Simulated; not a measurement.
**H_i (bond centre, by Se) in ZnSe (F-43m), charge −1**

One charge state (−1) of a hydrogen interstitial in ZnSe (F-43m), run in a cell of 54 host atoms with 1 H put in.

Main program and level: unnamed code; plane-wave PAW DFT, r2SCAN; relaxation and single points of a defect supercell at fixed charge in a uniform background.

## (1) The structure

The cell holds 55 atoms: 27 Zn, 27 Se and 1 H. Cell: a = 12.017 Å, b = 12.017 Å, c = 12.017 Å, α = 60.0°, β = 60.0°, γ = 60.0°. It derives from ZnSe (space group F-43m). Nearest the centre at fractional (0.375, 0.375, 0.542): H55 at 0.00 Å, Zn29 at 1.23 Å, Se28 at 1.23 Å, Se30 at 3.09 Å, Se24 at 3.09 Å, Se12 at 3.09 Å, Zn45 at 3.09 Å, Zn33 at 3.09 Å. The cell carries charge −1.

As a file:

```xyz
55
Lattice="0.0000 8.4973 8.4973 8.4973 0.0000 8.4973 8.4973 8.4973 0.0000" Properties=species:S:1:pos:R:3 pbc="T T T"
Zn    0.0000    0.0000    0.0000
Se    1.4162    1.4162    1.4162
Zn    2.8324    2.8324    0.0000
Se    4.2487    4.2487    1.4162
Zn    5.6649    5.6649    0.0000
Se    7.0811    7.0811    1.4162
Zn    2.8324    0.0000    2.8324
Se    4.2487    1.4162    4.2487
Zn    5.6649    2.8324    2.8324
Se    7.0811    4.2487    4.2487
Zn    8.4973    5.6649    2.8324
Se    9.9135    7.0811    4.2487
Zn    5.6649    0.0000    5.6649
Se    7.0811    1.4162    7.0811
Zn    8.4973    2.8324    5.6649
Se    9.9135    4.2487    7.0811
Zn   11.3298    5.6649    5.6649
Se   12.7460    7.0811    7.0811
Zn    0.0000    2.8324    2.8324
Se    1.4162    4.2487    4.2487
Zn    2.8324    5.6649    2.8324
Se    4.2487    7.0811    4.2487
Zn    5.6649    8.4973    2.8324
Se    7.0811    9.9135    4.2487
Zn    2.8324    2.8324    5.6649
Se    4.2487    4.2487    7.0811
Zn    5.6649    5.6649    5.6649
Se    7.0811    7.0811    7.0811
Zn    8.4973    8.4973    5.6649
Se    9.9135    9.9135    7.0811
Zn    5.6649    2.8324    8.4973
Se    7.0811    4.2487    9.9135
Zn    8.4973    5.6649    8.4973
Se    9.9135    7.0811    9.9135
Zn   11.3298    8.4973    8.4973
Se   12.7460    9.9135    9.9135
Zn    0.0000    5.6649    5.6649
Se    1.4162    7.0811    7.0811
Zn    2.8324    8.4973    5.6649
Se    4.2487    9.9135    7.0811
Zn    5.6649   11.3298    5.6649
Se    7.0811   12.7460    7.0811
Zn    2.8324    5.6649    8.4973
Se    4.2487    7.0811    9.9135
Zn    5.6649    8.4973    8.4973
Se    7.0811    9.9135    9.9135
Zn    8.4973   11.3298    8.4973
Se    9.9135   12.7460    9.9135
Zn    5.6649    5.6649   11.3298
Se    7.0811    7.0811   12.7460
Zn    8.4973    8.4973   11.3298
Se    9.9135    9.9135   12.7460
Zn   11.3298   11.3298   11.3298
Se   12.7460   12.7460   12.7460
H     7.7892    7.7892    6.3730
```

Known beforehand: the electronic dielectric constant, 7.48, and the static one, 10.54, computed on the host (DFPT, PBEsol, on the r2SCAN cell), and a cell off the functional's own equilibrium shifts the ionic part.

The cell's shortest repeat is 12.0 Å.

## (2) Relaxation, r2SCAN

Each atom starts 0.05 Å or so off its site in a random direction: a symmetric start keeps its symmetry, and would miss off-centre moves and Jahn–Teller distortions. Forces are taken at one point at (¼, ¼, ¼). The cell holds 1 electron more than the neutral one, with a uniform background that keeps it neutral on the whole.

File qm1.relax/input.yaml:

```yaml
crystal:
  lattice:
    - [0.0, 2.8324425, 2.8324425]
    - [2.8324425, 0.0, 2.8324425]
    - [2.8324425, 2.8324425, 0.0]
  atoms:
    - { symbol: Zn, position: [0.0, 0.0, 0.0] }
    - { symbol: Se, position: [0.25, 0.25, 0.25] }
  supercell: [3, 3, 3]
  defects: [{ interstitial: { symbol: H, position: [0.375, 0.375, 0.541667] } }]
total_charge: -1
basis:
  ecutwfc: 500
  xc_grid: 2
hamiltonian:
  xc: r2scan
  pseudopotentials: { kind: paw, paw: { folder: soft_1 } }
kpoints:
  mp_grid: { grid: [1, 1, 1], shift: [0.25, 0.25, 0.25] }
scf:
  occupations: { method: fixed }
  max_iter: 80
output:
  forces: true
  charged_corrections: { epsilon: 7.48, static_epsilon: 10.54 }
relax:
  f_tol: 0.02
  max_steps: 80
  random_displacement: { amplitude: 0.05, seed: 4425 }
checkpoint:
  write: "../qm1.relax.run"
  compress: false
  write_wavefunctions: true
  write_every: 100000
```

The run is started by

```
dft run input.yaml --threads 4 --pin off --max-ram 15073MiB --backend cpu --events-out ev --progress --plain --runs-dir out
```

Numbers of over 12 decimals in the logs are rounded to 6 here.

Output:

```text
[... repeated set-up lines and file paths are left out, and long positions are rounded to six places ...]
Engine: dft, aarch64-unknown-linux-gnu
Pseudopotentials: kind: paw
Pseudopotential: Zn, paw, valence charge 12, recommended cutoff 500 eV (meta_gga), soft_1/Zn.paw
Pseudopotential: Se, paw, valence charge 16, recommended cutoff 500 eV (meta_gga), soft_1/Se.paw
Pseudopotential: H, paw, valence charge 1, recommended cutoff 500 eV (meta_gga), soft_1/H.paw
Functional definition: r2SCAN
  parameter k0 = 0.174
  parameter k1 = 0.065
  parameter a1 = 4.9479
  exchange = r2scan_x(k0 = k0, k1 = k1, a1 = a1)
  correlation = r2scan_c
Crystal: 55 atoms, lattice volume = 1227.092 Å³
Basis set: ecut = 500 eV, 30923 PW (Γ), exchange–correlation on 180×180×180 points (8 copies of the dense FFT grid, shifted against one another)
Bands: 455, of which v1, the nominal top of the filled ones, is band 379 counted from 1 (378 counted from 0)
Symmetry: 1 space group operations
k-points: 1
Non-local potential: Zn, projectors of the file, l = 0: 2, l = 1: 2, l = 2: 3, l = 3: 1
Non-local potential: Se, projectors of the file, l = 0: 2, l = 1: 2, l = 2: 3, l = 3: 1
Non-local potential: H, projectors of the file, l = 0: 2, l = 1: 1
PAW form: soft (Blöchl's): semilocal exchange-correlation on the pseudo side does not see the compensation charge
PAW frozen core: Zn, regenerated for the run's functional (the file was generated under x = pbe(κ = 0.804, μ = 0.219515), c = pbe(β = 0.066725))
PAW frozen core: Se, regenerated for the run's functional (the file was generated under x = pbe(κ = 0.804, μ = 0.219515), c = pbe(β = 0.066725))
PAW one-centre angular grid: Zn, 590 points (default); XC on 160 Gauss nodes
PAW one-centre angular grid: Se, 590 points (default); XC on 160 Gauss nodes
PAW one-centre angular grid: H, 302 points (default); XC on 160 Gauss nodes
Initial density: superposition of atomic densities (chi_scale 0.1, normalization cell, long waves kept (reshape's long-wave potential 0.03 eV rms))
Initial wavefunctions: pseudopotential atomic-orbital guess
Functional: x = r2scan, c = r2scan; τ floored in thin density (d = 2e-4 eV/Å³)
SCF iter   1: F=—  HF=-237755.301232 eV  |F-HF|=—  |Δ(HF+E_count)|=         —  Δρ=6.90e-2  dr2=3.31e1  dr2_τ=2.21e-1  ethr=3.10e-3  ⟨swp⟩=5.0  Hψ=1525  notcnv=0  defer=71
preconditioner: auto → Resta (q_TF=auto, 2.518 Å⁻¹)  ε∞=4.4  [insulator: Δε(μ)=0.505 eV  Ē_g=12.715 eV  n_scr=330 (ndim 8)  ℏωp=23.4 eV  f_vac=0.056  ε∞_Penn≈4.4]
SCF iter   2: F=—  HF=-237748.323256 eV  |F-HF|=—  |Δ(HF+E_count)|=    6.98e0  Δρ=2.08e-2  dr2=3.50e0  dr2_τ=6.41e-2  ethr=3.10e-3  ⟨swp⟩=3.0  Hψ=732  notcnv=0  defer=70
SCF iter   3: F=—  HF=-237747.390535 eV  |F-HF|=—  |Δ(HF+E_count)|=   9.33e-1  Δρ=1.40e-2  dr2=1.59e0  dr2_τ=1.16e-2  ethr=4.62e-4  ⟨swp⟩=2.0  Hψ=636  notcnv=0  defer=72
SCF iter   4: F=—  HF=-237747.288138 eV  |F-HF|=—  |Δ(HF+E_count)|=   1.02e-1  Δρ=4.60e-3  dr2=1.67e-1  dr2_τ=1.35e-3  ethr=2.09e-4  ⟨swp⟩=3.0  Hψ=640  notcnv=0  defer=74
SCF iter   5: F=—  HF=-237747.331731 eV  |F-HF|=—  |Δ(HF+E_count)|=   4.36e-2  Δρ=1.49e-3  dr2=2.32e-2  dr2_τ=3.95e-4  ethr=2.21e-5  ⟨swp⟩=3.0  Hψ=844  notcnv=0  defer=74
SCF iter   6: F=—  HF=-237747.329509 eV  |F-HF|=—  |Δ(HF+E_count)|=   2.22e-3  Δρ=7.34e-4  dr2=3.93e-3  dr2_τ=4.86e-5  ethr=3.06e-6  ⟨swp⟩=3.0  Hψ=987  notcnv=0  defer=74
SCF iter   7: F=—  HF=-237747.330662 eV  |F-HF|=—  |Δ(HF+E_count)|=   1.15e-3  Δρ=2.73e-4  dr2=6.68e-4  dr2_τ=9.15e-6  ethr=5.18e-7  ⟨swp⟩=3.0  Hψ=966  notcnv=0  defer=74
SCF iter   8: F=—  HF=-237747.330784 eV  |F-HF|=—  |Δ(HF+E_count)|=   1.23e-4  Δρ=1.53e-4  dr2=2.69e-4  dr2_τ=3.15e-6  ethr=8.81e-8  ⟨swp⟩=3.0  Hψ=817  notcnv=0  defer=74
SCF iter   9: F=—  HF=-237747.330711 eV  |F-HF|=—  |Δ(HF+E_count)|=   7.29e-5  Δρ=4.85e-5  dr2=1.82e-5  dr2_τ=3.32e-7  ethr=3.55e-8  ⟨swp⟩=3.0  Hψ=767  notcnv=0  defer=74
SCF iter  10: F=-237747.330721 eV  HF=-237747.330722 eV  |F-HF|=9.80e-7  |Δ(HF+E_count)|=   1.07e-5  Δρ=2.01e-5  dr2=3.47e-6  dr2_τ=4.00e-8  ethr=1.32e-9  ⟨swp⟩=5.0  Hψ=1731  notcnv=0
SCF 1 converged in 10 iterations: F = -237747.330721 eV  dr2 = 3.47e-6
  greatest PAW one-centre occupation: 1.000 electrons in one spin orbital (limit 2), on the Se atom at site 27 (counted from 0), in its partial waves of l = 2
relax step   1: F+E_penalty+E_count = -237747.33072113 eV  Δ(F+E_penalty+E_count) = +0.000e0 eV  max|allowed force component| = 6.298e0 eV/Å  Δτ_max = 0.0000 Å  (10 SCF iters, dr2 threshold 1.00e-5 eV, accepted)
[... the SCF cycles and remarks between the steps are left out from here to the last step ...]
relax step   2: F+E_penalty+E_count = -237749.61703296 eV  Δ(F+E_penalty+E_count) = -2.286e0 eV  max|allowed force component| = 2.980e0 eV/Å  Δτ_max = 0.1714 Å  (8 SCF iters, dr2 threshold 1.00e-4 eV, accepted)
relax step   3: F+E_penalty+E_count = -237750.64166878 eV  Δ(F+E_penalty+E_count) = -1.025e0 eV  max|allowed force component| = 1.081e0 eV/Å  Δτ_max = 0.1995 Å  (8 SCF iters, dr2 threshold 1.00e-4 eV, accepted)
relax step   4: F+E_penalty+E_count = -237750.93616496 eV  Δ(F+E_penalty+E_count) = -2.945e-1 eV  max|allowed force component| = 8.378e-1 eV/Å  Δτ_max = 0.1943 Å  (7 SCF iters, dr2 threshold 1.00e-4 eV, accepted)
relax step   5: F+E_penalty+E_count = -237751.18232223 eV  Δ(F+E_penalty+E_count) = -2.462e-1 eV  max|allowed force component| = 5.854e-1 eV/Å  Δτ_max = 0.2000 Å  (7 SCF iters, dr2 threshold 9.24e-5 eV, accepted)
relax step   6: F+E_penalty+E_count = -237751.30265473 eV  Δ(F+E_penalty+E_count) = -1.203e-1 eV  max|allowed force component| = 4.610e-1 eV/Å  Δτ_max = 0.1951 Å  (6 SCF iters, dr2 threshold 1.00e-4 eV, accepted)
relax step   7: F+E_penalty+E_count = -237751.42698766 eV  Δ(F+E_penalty+E_count) = -1.243e-1 eV  max|allowed force component| = 1.643e-1 eV/Å  Δτ_max = 0.1953 Å  (6 SCF iters, dr2 threshold 1.00e-4 eV, accepted)
relax step   8: F+E_penalty+E_count = -237751.49581232 eV  Δ(F+E_penalty+E_count) = -6.882e-2 eV  max|allowed force component| = 1.962e-1 eV/Å  Δτ_max = 0.1951 Å  (8 SCF iters, dr2 threshold 3.43e-6 eV, accepted)
relax step   9: F+E_penalty+E_count = -237751.56333070 eV  Δ(F+E_penalty+E_count) = -6.752e-2 eV  max|allowed force component| = 2.315e-1 eV/Å  Δτ_max = 0.1954 Å  (7 SCF iters, dr2 threshold 4.89e-6 eV, accepted)
relax step  10: F+E_penalty+E_count = -237751.63793882 eV  Δ(F+E_penalty+E_count) = -7.461e-2 eV  max|allowed force component| = 2.205e-1 eV/Å  Δτ_max = 0.1952 Å  (6 SCF iters, dr2 threshold 5.36e-5 eV, accepted)
[...]
relax step  13: F+E_penalty+E_count = -237752.03228544 eV  Δ(F+E_penalty+E_count) = -1.758e-1 eV  max|allowed force component| = 3.233e-1 eV/Å  Δτ_max = 0.1965 Å  (7 SCF iters, dr2 threshold 3.95e-5 eV, accepted)
relax step  14: F+E_penalty+E_count = -237752.24889917 eV  Δ(F+E_penalty+E_count) = -2.166e-1 eV  max|allowed force component| = 4.237e-1 eV/Å  Δτ_max = 0.1942 Å  (7 SCF iters, dr2 threshold 8.70e-5 eV, accepted)
relax step  15: F+E_penalty+E_count = -237752.46575184 eV  Δ(F+E_penalty+E_count) = -2.169e-1 eV  max|allowed force component| = 3.833e-1 eV/Å  Δτ_max = 0.1948 Å  (7 SCF iters, dr2 threshold 1.00e-4 eV, accepted)
relax step  16: F+E_penalty+E_count = -237752.58355697 eV  Δ(F+E_penalty+E_count) = -1.178e-1 eV  max|allowed force component| = 3.605e-1 eV/Å  Δτ_max = 0.1949 Å  (7 SCF iters, dr2 threshold 1.00e-4 eV, accepted)
relax step  17: F+E_penalty+E_count = -237752.61901066 eV  Δ(F+E_penalty+E_count) = -3.545e-2 eV  max|allowed force component| = 2.208e-1 eV/Å  Δτ_max = 0.2000 Å  (6 SCF iters, dr2 threshold 1.00e-4 eV, accepted)
relax step  18: F+E_penalty+E_count = -237752.63153044 eV  Δ(F+E_penalty+E_count) = -1.252e-2 eV  max|allowed force component| = 1.372e-1 eV/Å  Δτ_max = 0.0754 Å  (7 SCF iters, dr2 threshold 1.83e-5 eV, accepted)
relax step  19: F+E_penalty+E_count = -237752.64399077 eV  Δ(F+E_penalty+E_count) = -1.246e-2 eV  max|allowed force component| = 5.939e-2 eV/Å  Δτ_max = 0.0396 Å  (6 SCF iters, dr2 threshold 7.06e-6 eV, accepted)
relax step  20: F+E_penalty+E_count = -237752.64625150 eV  Δ(F+E_penalty+E_count) = -2.261e-3 eV  max|allowed force component| = 3.304e-2 eV/Å  Δτ_max = 0.0235 Å  (6 SCF iters, dr2 threshold 6.61e-7 eV, accepted)
SCF iter   1: F=—  HF=-237752.645504 eV  |F-HF|=—  |Δ(HF+E_count)|=         —  Δρ=2.15e-4  dr2=3.79e-4  dr2_τ=4.42e-4  ethr=4.99e-7  ⟨swp⟩=5.0  Hψ=962  notcnv=0  defer=74
SCF iter   2: F=—  HF=-237752.645895 eV  |F-HF|=—  |Δ(HF+E_count)|=   3.91e-4  Δρ=1.10e-4  dr2=8.18e-5  dr2_τ=1.22e-6  ethr=5.00e-8  ⟨swp⟩=2.0  Hψ=750  notcnv=0  defer=74
SCF iter   3: F=—  HF=-237752.646582 eV  |F-HF|=—  |Δ(HF+E_count)|=   6.87e-4  Δρ=2.78e-5  dr2=6.28e-6  dr2_τ=1.98e-7  ethr=1.08e-8  ⟨swp⟩=2.0  Hψ=710  notcnv=0  defer=67
SCF iter   4: F=—  HF=-237752.646584 eV  |F-HF|=—  |Δ(HF+E_count)|=   2.27e-6  Δρ=1.61e-5  dr2=1.86e-6  dr2_τ=2.22e-8  ethr=8.28e-10  ⟨swp⟩=2.0  Hψ=705  notcnv=0  defer=67
SCF iter   5: F=—  HF=-237752.646584 eV  |F-HF|=—  |Δ(HF+E_count)|=   6.39e-7  Δρ=6.10e-6  dr2=2.77e-7  dr2_τ=5.36e-9  ethr=2.45e-10  ⟨swp⟩=2.0  Hψ=647  notcnv=0  defer=67
SCF iter   6: F=-237752.646584 eV  HF=-237752.646584 eV  |F-HF|=4.13e-9  |Δ(HF+E_count)|=   5.49e-8  Δρ=1.27e-6  dr2=2.86e-8  dr2_τ=3.39e-10  ethr=1.32e-11  ⟨swp⟩=5.0  Hψ=1477  notcnv=0
SCF 21 converged in 6 iterations: F = -237752.646584 eV  dr2 = 2.86e-8
relax step  21: F+E_penalty+E_count = -237752.64658376 eV  Δ(F+E_penalty+E_count) = -3.323e-4 eV  max|allowed force component| = 8.038e-3 eV/Å  Δτ_max = 0.0079 Å  (6 SCF iters, accepted)
NSCF: frozen V_eff on 1 k-points
the band table was solved once a step of the walk had ended and its energy, with any forces and stress, was formed, with the checks that follow a solve (1614 applications of the Hamiltonian). They found nothing against the state; [...]
iter 1 solved again at ethr=3.78e-12 eV; its pass at ethr=3.10e-3 eV (dr2=2.86e-8 eV) is discarded
SCF iter   1: F=—  HF=-237752.646584 eV  |F-HF|=—  |Δ(HF+E_count)|=         —  Δρ=1.27e-6  dr2=2.86e-8  dr2_τ=3.39e-10  ethr=3.78e-12  ⟨swp⟩=1.0  Hψ=1265  notcnv=0
SCF iter   2: F=-237752.646584 eV  HF=-237752.646584 eV  |F-HF|=3.84e-9  |Δ(HF+E_count)|=   6.17e-9  Δρ=8.28e-7  dr2=1.37e-8  dr2_τ=1.21e-10  ethr=3.77e-12  ⟨swp⟩=3.0  Hψ=1217  notcnv=0
SCF 22 converged in 2 iterations: F = -237752.646584 eV  dr2 = 1.37e-8
NSCF: frozen V_eff on 1 k-points
the band table was solved once a step of the walk had ended and its energy, with any forces and stress, was formed, with the checks that follow a solve (1185 applications of the Hamiltonian). They found nothing against the state; [...]
SCF converged after 2 iterations
Free energy (F): -237752.646584 eV
Harris-Foulkes:  -237752.646584 eV  (|F-HF|=3.84e-9)
Internal energy: -237752.646584 eV  (E = F + TS)
E sigma→0 (E₀):  -237752.646584 eV
Fermi energy:    6.375063 eV
--- Per-component energies (eV) ---
  E_band       = -10917.172415
  E_kinetic    = 6980.624384
  E_local      = -130856.583411  (includes V_loc(G=0)·N_el)
  E_nonlocal   = 12765.948275
  E_hartree    = 60611.798894
  E_xc         = -4087.788634
  E_vxc        = -4033.709370  (∫ρ·V_xc dr)
  E_paw        = -109577.051151  (= ΣΔE_a)
  E_vpaw       = -17197.705629  (= ΣTr[D̂ρ^β])
  E_aug_tail   = 0.001806  (compensation charges beyond the density's cutoff)
  E_vtau       = 200.653288  (kinetic-family band-sum trace: ∫τ·v_τ [+ j·A + Jᵃ·Aᵃ] dr)
  E_ewald      = -73537.017571
  E_core_change = -52.579175  (= ΣΔE_core)
  E_smearing   = -0.000000  (= −TS)
  E_closure    = 0.000000  (closes the sum)
  E_deformation_potential = -12.279659  (in the stress; not in F)
  Σ components = -237752.646584   (vs F -237752.646584, Δ=0.00e0)
--- Forces (eV/Å), atoms counted from 1 ---
  atom   1  Zn     0.00020022     0.00026190     0.00072958
  atom   2  Se    -0.00086969    -0.00114807     0.00110362
  [... 9 atoms left out ...]
  atom  12  Se     0.00097934     0.00030228     0.00089854
  [... 11 atoms left out ...]
  atom  24  Se    -0.00069007    -0.00540376     0.00198589
  [... 2 atoms left out ...]
  atom  27  Zn    -0.00268055    -0.00069107     0.00179420
  atom  28  Se    -0.00275846    -0.00024332     0.00025090
  atom  29  Zn     0.00605219     0.00803521     0.00227142
  atom  30  Se    -0.00213611    -0.00240962    -0.00099301
  [... 2 atoms left out ...]
  atom  33  Zn    -0.00171751     0.00288665    -0.00124453
  [... 11 atoms left out ...]
  atom  45  Zn     0.00298828    -0.00248326    -0.00105209
  [... 1 atom left out ...]
  atom  47  Zn    -0.00061896    -0.00108909    -0.00037054
  [... 7 atoms left out ...]
  atom  55  H     -0.00099111     0.00263197    -0.00276841
  max |Σ_I F_I| component: 5.71e-4 eV/Å
--- Charged-cell corrections in eV (Makov–Payne, q = -1.000 e, ε = 10.540) ---
  F (periodic)     = -237752.646584  (uncorrected; the corrections below are reported, never added to it)
  E_corr1          = +0.184287  (monopole, q²α_M/2εL)
  F Makov-Payne    = -237752.462297  (F + E_corr1; no measured alignment; for a localised charge, not one spread in a band: unchecked)
  no potential alignment in this run, which stands beside a crystal: run the host's input off dft write-host-input, and read the two finished runs by dft place-levels (neither reads a slab, a wire or a sheet, whose cell leaves a vacuum)
--- Band table (eV) ---
  k-point 0: bands = ["-41.3723", "-41.3637", "-41.3633", "-41.3613", [... 447 left out ...] "14.3610", "14.3928", "14.4244", "14.4360"]
--- Relaxed structure (21 steps of the walk, 21 accepted, 0 SCFs on fresh bases) ---
  F+E_penalty+E_count = -237752.64658376 eV   max|allowed force component| = 8.038e-3 eV/Å
  atoms:
    - { symbol: Zn, position: [0.002385, 0.004110, -0.001634] }
    - { symbol: Se, position: [0.086196, 0.087902, 0.080875] }
    [... 9 atoms left out ...]
    - { symbol: Se, position: [0.072959, 0.426274, 0.752829] }
    [... 11 atoms left out ...]
    - { symbol: Se, position: [0.424584, 0.074643, 0.752882] }
    [... 2 atoms left out ...]
    - { symbol: Zn, position: [0.310432, 0.312192, 0.411625] }
    - { symbol: Se, position: [0.430955, 0.432706, 0.400217] }
    - { symbol: Zn, position: [0.318998, 0.320715, 0.644936] }
    - { symbol: Se, position: [0.409413, 0.411130, 0.742221] }
    [... 2 atoms left out ...]
    - { symbol: Zn, position: [0.337262, 0.677688, 0.326315] }
    [... 11 atoms left out ...]
    - { symbol: Zn, position: [0.675956, 0.338979, 0.326324] }
    [... 1 atom left out ...]
    - { symbol: Zn, position: [0.657033, 0.339438, 0.667315] }
    [... 7 atoms left out ...]
    - { symbol: H, position: [0.259250, 0.261104, 0.583822] }
```

It took 14 min on 4 threads of Arm Neoverse V2, shared host; peak memory 4.5 GiB.

Relaxation path:

```tsv
step	energy less that of the first step (eV)	largest force component (eV/Å)
1	0.0000	6.2985
2	-2.2863	2.9803
3	-3.3109	1.0815
4	-3.6054	0.8378
5	-3.8516	0.5854
6	-3.9719	0.4610
7	-4.0963	0.1643
8	-4.1651	0.1962
9	-4.2326	0.2315
10	-4.3072	0.2205
11	-4.4125	0.2386
12	-4.5258	0.2177
13	-4.7016	0.3233
14	-4.9182	0.4237
15	-5.1350	0.3833
16	-5.2528	0.3605
17	-5.2883	0.2208
18	-5.3008	0.1372
19	-5.3133	0.0594
20	-5.3155	0.0330
21	-5.3159	0.0080
```

The atoms that moved most (Å, from the sites as typed, ahead of the random displacement, the mean shift of all atoms taken out):

```tsv
atom	dx	dy	dz	length
H55	-0.616	-0.617	-1.945	2.131
Zn27	0.479	0.479	-0.368	0.770
Zn29	-0.299	-0.299	-0.222	0.477
Se28	-0.010	-0.010	0.264	0.265
Se30	-0.120	-0.120	-0.102	0.198
Zn25	-0.006	-0.006	0.166	0.167
Zn33	0.027	-0.018	0.134	0.138
Zn45	-0.018	0.027	0.134	0.138
```

The largest force component ends at 0.0080 eV/Å, within the tolerance of 0.02 eV/Å. The energy fell by 5.32 eV, counted from the randomly displaced start.

Neighbours of H55 at the end:

```tsv
atom	distance (Å)
Zn27	1.695
Zn29	1.771
Zn11	2.594
Zn23	2.596
Se12	2.849
Se24	2.851
Se28	2.921
Se6	2.959
Se10	2.986
Se22	2.988
```

(Part 1 of 2 ends here.)

[Logs are printed without paths, hosts, clocks, repeated set-up lines and the standing remarks that a program may print on its own settings, such as how far it seeks lower states.]

[Hosts, paths, dates, database ids (printed as entryN), source tags and the programs' standing remarks are cut or masked in the printed files.]

[A defect's name tells the site on which it was built; relaxed atoms can leave that site.]

[For some hosts the program warned that the k-mesh of the response run may be too coarse for force constants and the static dielectric constant; such warnings are not shown here.]
